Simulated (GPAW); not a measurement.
# Optical spectrum of Nb3Si, level by level

Settings are changed, step by step, from a base run on Nb3Si.

Method: DFT, PBE, plane-wave PAW (GPAW data sets), scalar-relativistic, RPA, optical limit, in GPAW 26.7.0.

## Step 1: Starting point

The structure is cubic, space group Pm-3m (No. 221). The conventional cell has a = 4.220 Å, b = 4.220 Å, c = 4.220 Å, α = 90.00°, β = 90.00°, γ = 90.00°. Nearest to Nb lie 8 Nb at 2.98 Å and 4 Si at 2.98 Å. Nearest to Si lie 12 Nb at 2.98 Å. Farther neighbours are not listed.

Coordinates:

```
Nb Si
1.0
     4.22000    0.00000    0.00000
     0.00000    4.22000    0.00000
     0.00000    0.00000    4.22000
Nb Si
3 1
Direct
  0.50000 0.50000 0.00000
  0.50000 0.00000 0.50000
  0.00000 0.50000 0.50000
  0.00000 0.00000 0.00000
```

## Step 2: Ground state

First the ground state: is it a metal or has it a gap?

This step: DFT, PBE, plane-wave PAW (GPAW data sets), scalar-relativistic, ground state (GPAW 26.7.0).

Contents of gs.py:

```python
from ase import Atoms
from ase.dft.bandgap import bandgap
from gpaw import GPAW, PW, FermiDirac

atoms = Atoms(['Nb', 'Nb', 'Nb', 'Si'],
              cell=[[4.22000000, 0.00000000, 0.00000000],
                    [0.00000000, 4.22000000, 0.00000000],
                    [0.00000000, 0.00000000, 4.22000000]],
              scaled_positions=[[0.50000000, 0.50000000, 0.00000000],
                                [0.50000000, 0.00000000, 0.50000000],
                                [0.00000000, 0.50000000, 0.50000000],
                                [0.00000000, 0.00000000, 0.00000000]],
              pbc=[True, True, True])
atoms.calc = GPAW(mode=PW(450), xc='PBE', kpts={'size': (5, 5, 5), 'gamma': True},
                  occupations=FermiDirac(0.05), maxiter=150, txt='gs.txt')
print('energy (eV)', atoms.get_potential_energy())
print('Fermi level (eV)', atoms.calc.get_fermi_level())
print('valence electrons', atoms.calc.get_number_of_electrons())
print('gap (eV)', bandgap(atoms.calc, output=None)[0])
print('direct gap (eV)', bandgap(atoms.calc, direct=True, output=None)[0])
atoms.calc.write('gs.gpw')
```

On the command line:

```console
$ OMP_NUM_THREADS=1 python gs.py
```

Numbers of over 12 decimals in the logs are rounded to 6 here.

The program printed:

```text
__  _  _
 | _ |_)|_||  |
 |__||  | ||/\| - 26.7.0

Versions:
  Python: 3.12.14
  ASE:    3.29.0
  Numpy:  2.5.5
  Scipy:  1.18.1
  Libxc:  7.0.0

Input parameters:
  mode=PW(ecut=450.000000),
  kpts=MonkhorstPack(size=(5, 5, 5), gamma=True),
  maxiter=150,
  occupations=Occupations(name='fermi-dirac', width=0.05, fixmagmom=False),
  xc=XC(name='PBE')

Diagonalizing LCAO Hamiltonian
Converting LCAO to pw mode
[...]
| band index |      eig [eV] | occ [0-2] |
|          0 |       -44.965 |     2.000 |
|        ... |               |           |
|         14 |         7.094 |     2.000 |
|         15 |         7.094 |     2.000 |
[...]
|         28 |        14.363 |     0.000 |
|         29 |        15.045 |     0.000 |

No gap
No difference between direct/indirect transitions

--- standard output ---
energy (eV) -37.073869
Fermi level (eV) 9.781187
valence electrons 43.0
gap (eV) 0.0
direct gap (eV) 0.0
[key lines of the parts left out:]
Converged in 9 steps
Free energy:     -37.088894
dipole moment: (-24.596396, -24.596396, -24.596396)  # |e|*Ang
```

It took 9.1 s on 1 thread of Arm Neoverse V2, shared host; peak memory 0.15 GiB.

Numbers from this step:

```
energy       : -37.07 eV
Fermi energy : 9.781 eV
electrons    : 43
```

There are states at the Fermi level within the smearing, so the occupations stay smeared and the carriers get a Drude term.

## Step 3: Bands for the response

The response needs many more empty bands than the density does.

This step: DFT, PBE, plane-wave PAW (GPAW data sets), scalar-relativistic, bands at fixed density (GPAW 26.7.0).

Contents of nscf.py:

```python
from ase.dft.bandgap import bandgap
from gpaw import GPAW, FermiDirac

calc = GPAW('gs.gpw').fixed_density(kpts={'size': (8, 8, 8), 'gamma': True}, nbands=65, convergence={'bands': 59},
                                    occupations=FermiDirac(0.05), txt='nscf.txt')
print('gap (eV)', bandgap(calc, output=None)[0])
print('direct gap (eV)', bandgap(calc, direct=True, output=None)[0])
print('top band over the Fermi level (eV)', min(calc.get_eigenvalues(kpt=k)[58] for k in range(len(calc.get_ibz_k_points()))) - calc.get_fermi_level())
calc.write('full.gpw', mode='all')
```

On the command line:

```console
$ OMP_NUM_THREADS=1 python nscf.py
```

The program printed:

```text
Diagonalizing LCAO Hamiltonian
Converting LCAO to pw mode
convergence criteria:
- Maximum integral of absolute [eigenst]ate change: 4e-08 eV^2 / valence electron
maximum number of iterations: 150

SCF iterations
|iter     |      energy | eigst |  dens |
|iter:   1||             | +2.89 |       |
|iter:   2||             | +1.74 |       |
|iter:   3||             | +0.43 |       |
[...]
|iter:  11||             | -6.68 |       |
|iter:  12||             | -7.13 |       |
|iter:  13||             | -7.54c|       |
SCF steps: 13
  __  _  _
 | _ |_)|_||  |
 |__||  | ||/\| - 26.7.0

Versions:
  Python: 3.12.14
  ASE:    3.29.0
  Numpy:  2.5.5
  Scipy:  1.18.1
  Libxc:  7.0.0

Input parameters:
  mode=PW(ecut=450.000000),
  convergence={'bands': 59},
  gpts=array([21, 21, 21]),
  kpts=MonkhorstPack(size=(8, 8, 8), gamma=True),
  maxiter=150,
  nbands=65,
  occupations=Occupations(name='fermi-dirac', width=0.05, fixmagmom=False),
  parallel={},
  xc=XC(name='PBE')

--- standard output ---
gap (eV) 0.0
direct gap (eV) 0.0
top band over the Fermi level (eV) 24.397733
```

The job ended after 73 s (1 thread; peak memory 0.23 GiB).

## Step 4: Dielectric function, RPA

Local fields let the induced charge screen the field inside the cell, which as a rule lowers ε, most along directions where the density is uneven.

This step: DFT, PBE, plane-wave PAW (GPAW data sets), scalar-relativistic, RPA, optical limit (GPAW 26.7.0).

Contents of df.py:

```python
from gpaw.response.df import DielectricFunction

df = DielectricFunction('full.gpw', frequencies={'type': 'nonlinear', 'domega0': 0.03, 'omega2': 8},
                        ecut=30,
                        eta=0.1,
                        nbands=59,
                        rate=0.05,
                        txt='df.txt')
for direction in ['x']:
    df.get_dielectric_function(xc='RPA', direction=direction, filename=f'df_{direction}.csv')
```

On the command line:

```console
$ OMP_NUM_THREADS=1 python df.py
```

The program printed:

```text
Using integrator: PointIntegrator
NonLinearFrequencyDescriptor(from 0.000 to 81.130 eV, 521 points)
Nonperiodic BCs:  [False False False]
Using integrator: PointIntegrator
NonLinearFrequencyDescriptor(from 0.000 to 81.130 eV, 521 points)
Nonperiodic BCs:  [False False False]
Using integrator: PointIntegrator

Calculating chi0 body with:
    Ground state adapter containing:
    Number of spins: 1
    Number of kpoints: 512
    Number of irreducible kpoints: 35
    Number of completely occupied states: 19
    Number of partially occupied states: 23

[...]
Integral kind: spectral function wings

Calculating drude chi0 with:
    Number of frequency points:521
    Plasma frequency decay rate: 0.05 eV

    Ground state adapter containing:
    Number of spins: 1
    Number of kpoints: 512
    Number of irreducible kpoints: 35
    Number of completely occupied states: 19
    Number of partially occupied states: 23

Symmetries of q_c:
    Direct symmetries (Uq -> q): 48
    Indirect symmetries (TUq -> q): 0
In total 48 allowed symmetries.

35 groups of equivalent kpoints. 93.1640625% reduction.

Integral kind: intraband
Plasma frequency:
[[3.9-0.j 0. +0.j 0. +0.j]
 [0. +0.j 3.9-0.j 0. +0.j]
 [0. +0.j 0. +0.j 3.9-0.j]]
```

Elapsed: 15 s, on 1 thread; peak memory 0.25 GiB.

The Im ε, E ∥ x has structure finer than the step of the table below, so its rows give means over 1 eV, whole bins alone (the curve runs from 0.305 to 19.9 eV). Peaks (eV: height): 1.2: 33.1, 2.0: 37.6.

Sum at mesh points, not converged in k. The Im ε, E ∥ x by photon energy; means over each step:

```tsv
photon energy (eV)	Im ε, E ∥ x
1	29.8
2	32.4
3	16.6
4	13.0
5	12.5
6	9.01
7	4.86
8	2.42
9	2.18
10	1.87
11	1.34
12	1.59
13	1.46
14	0.983
15	0.676
16	0.535
17	0.409
18	0.316
19	0.261
```

## Step 5: Tetrahedron sum

Tetrahedron integration interpolates energies linearly between mesh points.

df.py, as its differences from that of step 4:

```diff
@@ -6,2 +6,3 @@
                         nbands=59,
+                        integrationmode='tetrahedron integration',
                         rate=0.05,
```

On the command line:

```console
$ OMP_NUM_THREADS=1 python df.py
```

The program printed:

```text
Using integrator: TetrahedronIntegrator
NonLinearFrequencyDescriptor(from 0.000 to 81.130 eV, 521 points)
Nonperiodic BCs:  [False False False]
Using integrator: TetrahedronIntegrator
NonLinearFrequencyDescriptor(from 0.000 to 81.130 eV, 521 points)
Nonperiodic BCs:  [False False False]
Using integrator: TetrahedronIntegrator

Calculating chi0 body with:
    Ground state adapter containing:
    Number of spins: 1
    Number of kpoints: 512
    Number of irreducible kpoints: 35
    Number of completely occupied states: 19
    Number of partially occupied states: 23

[...]
In total 48 allowed symmetries.

35 groups of equivalent kpoints. 93.1640625% reduction.

Calculating drude chi0 with:
    Number of frequency points:521
    Plasma frequency decay rate: 0.05 eV

    Ground state adapter containing:
    Number of spins: 1
    Number of kpoints: 512
    Number of irreducible kpoints: 35
    Number of completely occupied states: 19
    Number of partially occupied states: 23

Symmetries of q_c:
    Direct symmetries (Uq -> q): 48
    Indirect symmetries (TUq -> q): 0
In total 48 allowed symmetries.

35 groups of equivalent kpoints. 93.1640625% reduction.

Plasma frequency:
[[4.05+0.j 0.  +0.j 0.  +0.j]
 [0.  +0.j 4.05+0.j 0.  +0.j]
 [0.  +0.j 0.  +0.j 4.05+0.j]]
```

The job ended after 17 s (1 thread; peak memory 0.25 GiB).

The tetrahedron sum gives smoother curves; where it departs from the point sum, at least one of the two isn't converged on this mesh.

The Im ε has structure finer than the step of the table below, so its rows give means over 0.5 eV, whole bins alone (the curve runs from 0.305 to 19.9 eV). Peaks (eV: height): base run 1.21: 33.1, 2.02: 37.6.

The runs together. The Im ε by photon energy; means over each step:

```tsv
photon energy (eV)	base run	tetrahedron sum
1.0	27.8	40.0
1.5	32.1	34.8
2.0	34.8	33.1
2.5	23.1	24.3
3.0	15.4	16.6
3.5	13.8	14.4
4.0	13.1	13.5
4.5	12.8	12.8
5.0	12.6	13.2
5.5	10.9	10.8
6.0	9.19	8.93
6.5	6.89	6.77
7.0	4.87	5.06
7.5	3.09	3.43
8.0	2.39	2.31
8.5	2.47	2.32
9.0	2.19	2.19
9.5	1.91	2.09
10.0	1.96	1.90
10.5	1.49	1.55
11.0	1.34	1.31
11.5	1.37	1.39
12.0	1.63	1.59
12.5	1.66	1.74
13.0	1.42	1.45
13.5	1.30	1.28
14.0	0.943	0.978
14.5	0.747	0.747
15.0	0.689	0.696
15.5	0.596	0.600
16.0	0.515	0.543
16.5	0.491	0.473
17.0	0.402	0.410
17.5	0.363	0.353
18.0	0.312	0.310
18.5	0.277	0.282
19.0	0.261	0.269
19.5	0.232	0.238
```

## Step 6: ALDA kernel

ALDA on top of RPA lets exchange and correlation respond too.

This step: DFT, PBE, plane-wave PAW (GPAW data sets), scalar-relativistic, linear-response TDDFT with the ALDA kernel, optical limit (GPAW 26.7.0).

Contents of df.py:

```python
from gpaw.response.df import DielectricFunction

df = DielectricFunction('full.gpw', frequencies={'type': 'nonlinear', 'domega0': 0.03, 'omega2': 8},
                        ecut=30,
                        eta=0.1,
                        nbands=59,
                        rate=0.05,
                        txt='df.txt')
for direction in ['x']:
    df.get_dielectric_function(xc='ALDA', direction=direction, filename=f'df_{direction}.csv')
```

On the command line:

```console
$ OMP_NUM_THREADS=1 python df.py
```

The program printed:

```text
Using integrator: PointIntegrator
NonLinearFrequencyDescriptor(from 0.000 to 81.130 eV, 521 points)
Nonperiodic BCs:  [False False False]
Using integrator: PointIntegrator
NonLinearFrequencyDescriptor(from 0.000 to 81.130 eV, 521 points)
Nonperiodic BCs:  [False False False]
Using integrator: PointIntegrator

Calculating chi0 body with:
    Ground state adapter containing:
    Number of spins: 1
    Number of kpoints: 512
    Number of irreducible kpoints: 35
    Number of completely occupied states: 19
    Number of partially occupied states: 23

[...]
Integral kind: spectral function wings

Calculating drude chi0 with:
    Number of frequency points:521
    Plasma frequency decay rate: 0.05 eV

    Ground state adapter containing:
    Number of spins: 1
    Number of kpoints: 512
    Number of irreducible kpoints: 35
    Number of completely occupied states: 19
    Number of partially occupied states: 23

Symmetries of q_c:
    Direct symmetries (Uq -> q): 48
    Indirect symmetries (TUq -> q): 0
In total 48 allowed symmetries.

35 groups of equivalent kpoints. 93.1640625% reduction.

Integral kind: intraband
Plasma frequency:
[[3.9-0.j 0. +0.j 0. +0.j]
 [0. +0.j 3.9-0.j 0. +0.j]
 [0. +0.j 0. +0.j 3.9-0.j]]
```

Wall time 17 s (1 thread); peak memory 0.47 GiB.

The Im ε has structure finer than the step of the table below, so its rows give means over 0.5 eV, whole bins alone (the curve runs from 0.305 to 19.9 eV). Peaks (eV: height): base run 1.21: 33.1, 2.02: 37.6; ALDA kernel 1.21: 33.1, 2.02: 37.7.

The runs together. The Im ε by photon energy; means over each step:

```tsv
photon energy (eV)	base run	ALDA kernel
1.0	27.8	27.8
1.5	32.1	32.1
2.0	34.8	34.8
2.5	23.1	23.1
3.0	15.4	15.4
3.5	13.8	13.8
4.0	13.1	13.0
4.5	12.8	12.7
5.0	12.6	12.6
5.5	10.9	10.8
6.0	9.19	9.19
6.5	6.89	6.85
7.0	4.87	4.83
7.5	3.09	3.04
8.0	2.39	2.37
8.5	2.47	2.46
9.0	2.19	2.20
9.5	1.91	1.92
10.0	1.96	1.98
10.5	1.49	1.50
11.0	1.34	1.36
11.5	1.37	1.42
12.0	1.63	1.67
12.5	1.66	1.71
13.0	1.42	1.45
13.5	1.30	1.31
14.0	0.943	0.916
14.5	0.747	0.738
15.0	0.689	0.678
15.5	0.596	0.588
16.0	0.515	0.509
16.5	0.491	0.495
17.0	0.402	0.401
17.5	0.363	0.365
18.0	0.312	0.314
18.5	0.277	0.273
19.0	0.261	0.257
19.5	0.232	0.231
```

## Step 7: Broadening, 0.02 eV

The broadening is typed; it stands in for lifetimes and for the finite mesh, and it sets peak heights.

This step: DFT, PBE, plane-wave PAW (GPAW data sets), scalar-relativistic, RPA, optical limit (GPAW 26.7.0).

Contents of df.py:

```python
from gpaw.response.df import DielectricFunction

df = DielectricFunction('full.gpw', frequencies={'type': 'nonlinear', 'domega0': 0.03, 'omega2': 8},
                        ecut=30,
                        eta=0.02,
                        nbands=59,
                        rate=0.05,
                        txt='df.txt')
for direction in ['x']:
    df.get_dielectric_function(xc='RPA', direction=direction, filename=f'df_{direction}.csv')
```

On the command line:

```console
$ OMP_NUM_THREADS=1 python df.py
```

The program printed:

```text
Using integrator: PointIntegrator
NonLinearFrequencyDescriptor(from 0.000 to 81.130 eV, 521 points)
Nonperiodic BCs:  [False False False]
Using integrator: PointIntegrator
NonLinearFrequencyDescriptor(from 0.000 to 81.130 eV, 521 points)
Nonperiodic BCs:  [False False False]
Using integrator: PointIntegrator

Calculating chi0 body with:
    Ground state adapter containing:
    Number of spins: 1
    Number of kpoints: 512
    Number of irreducible kpoints: 35
    Number of completely occupied states: 19
    Number of partially occupied states: 23

[...]
Integral kind: spectral function wings

Calculating drude chi0 with:
    Number of frequency points:521
    Plasma frequency decay rate: 0.05 eV

    Ground state adapter containing:
    Number of spins: 1
    Number of kpoints: 512
    Number of irreducible kpoints: 35
    Number of completely occupied states: 19
    Number of partially occupied states: 23

Symmetries of q_c:
    Direct symmetries (Uq -> q): 48
    Indirect symmetries (TUq -> q): 0
In total 48 allowed symmetries.

35 groups of equivalent kpoints. 93.1640625% reduction.

Integral kind: intraband
Plasma frequency:
[[3.9-0.j 0. +0.j 0. +0.j]
 [0. +0.j 3.9-0.j 0. +0.j]
 [0. +0.j 0. +0.j 3.9-0.j]]
```

Wall time 15 s (1 thread); peak memory 0.25 GiB.

(Part 1 of 2 ends here.)

[Machine, clock and banner lines and Python warnings are left out of the logs.]

[Logs are printed without paths, hosts, clocks, repeated set-up lines and the standing remarks that a program may print on its own settings, such as how far it seeks lower states.]

[Hosts, paths, dates, database ids (printed as entryN), source tags and the programs' standing remarks are cut or masked in the printed files.]
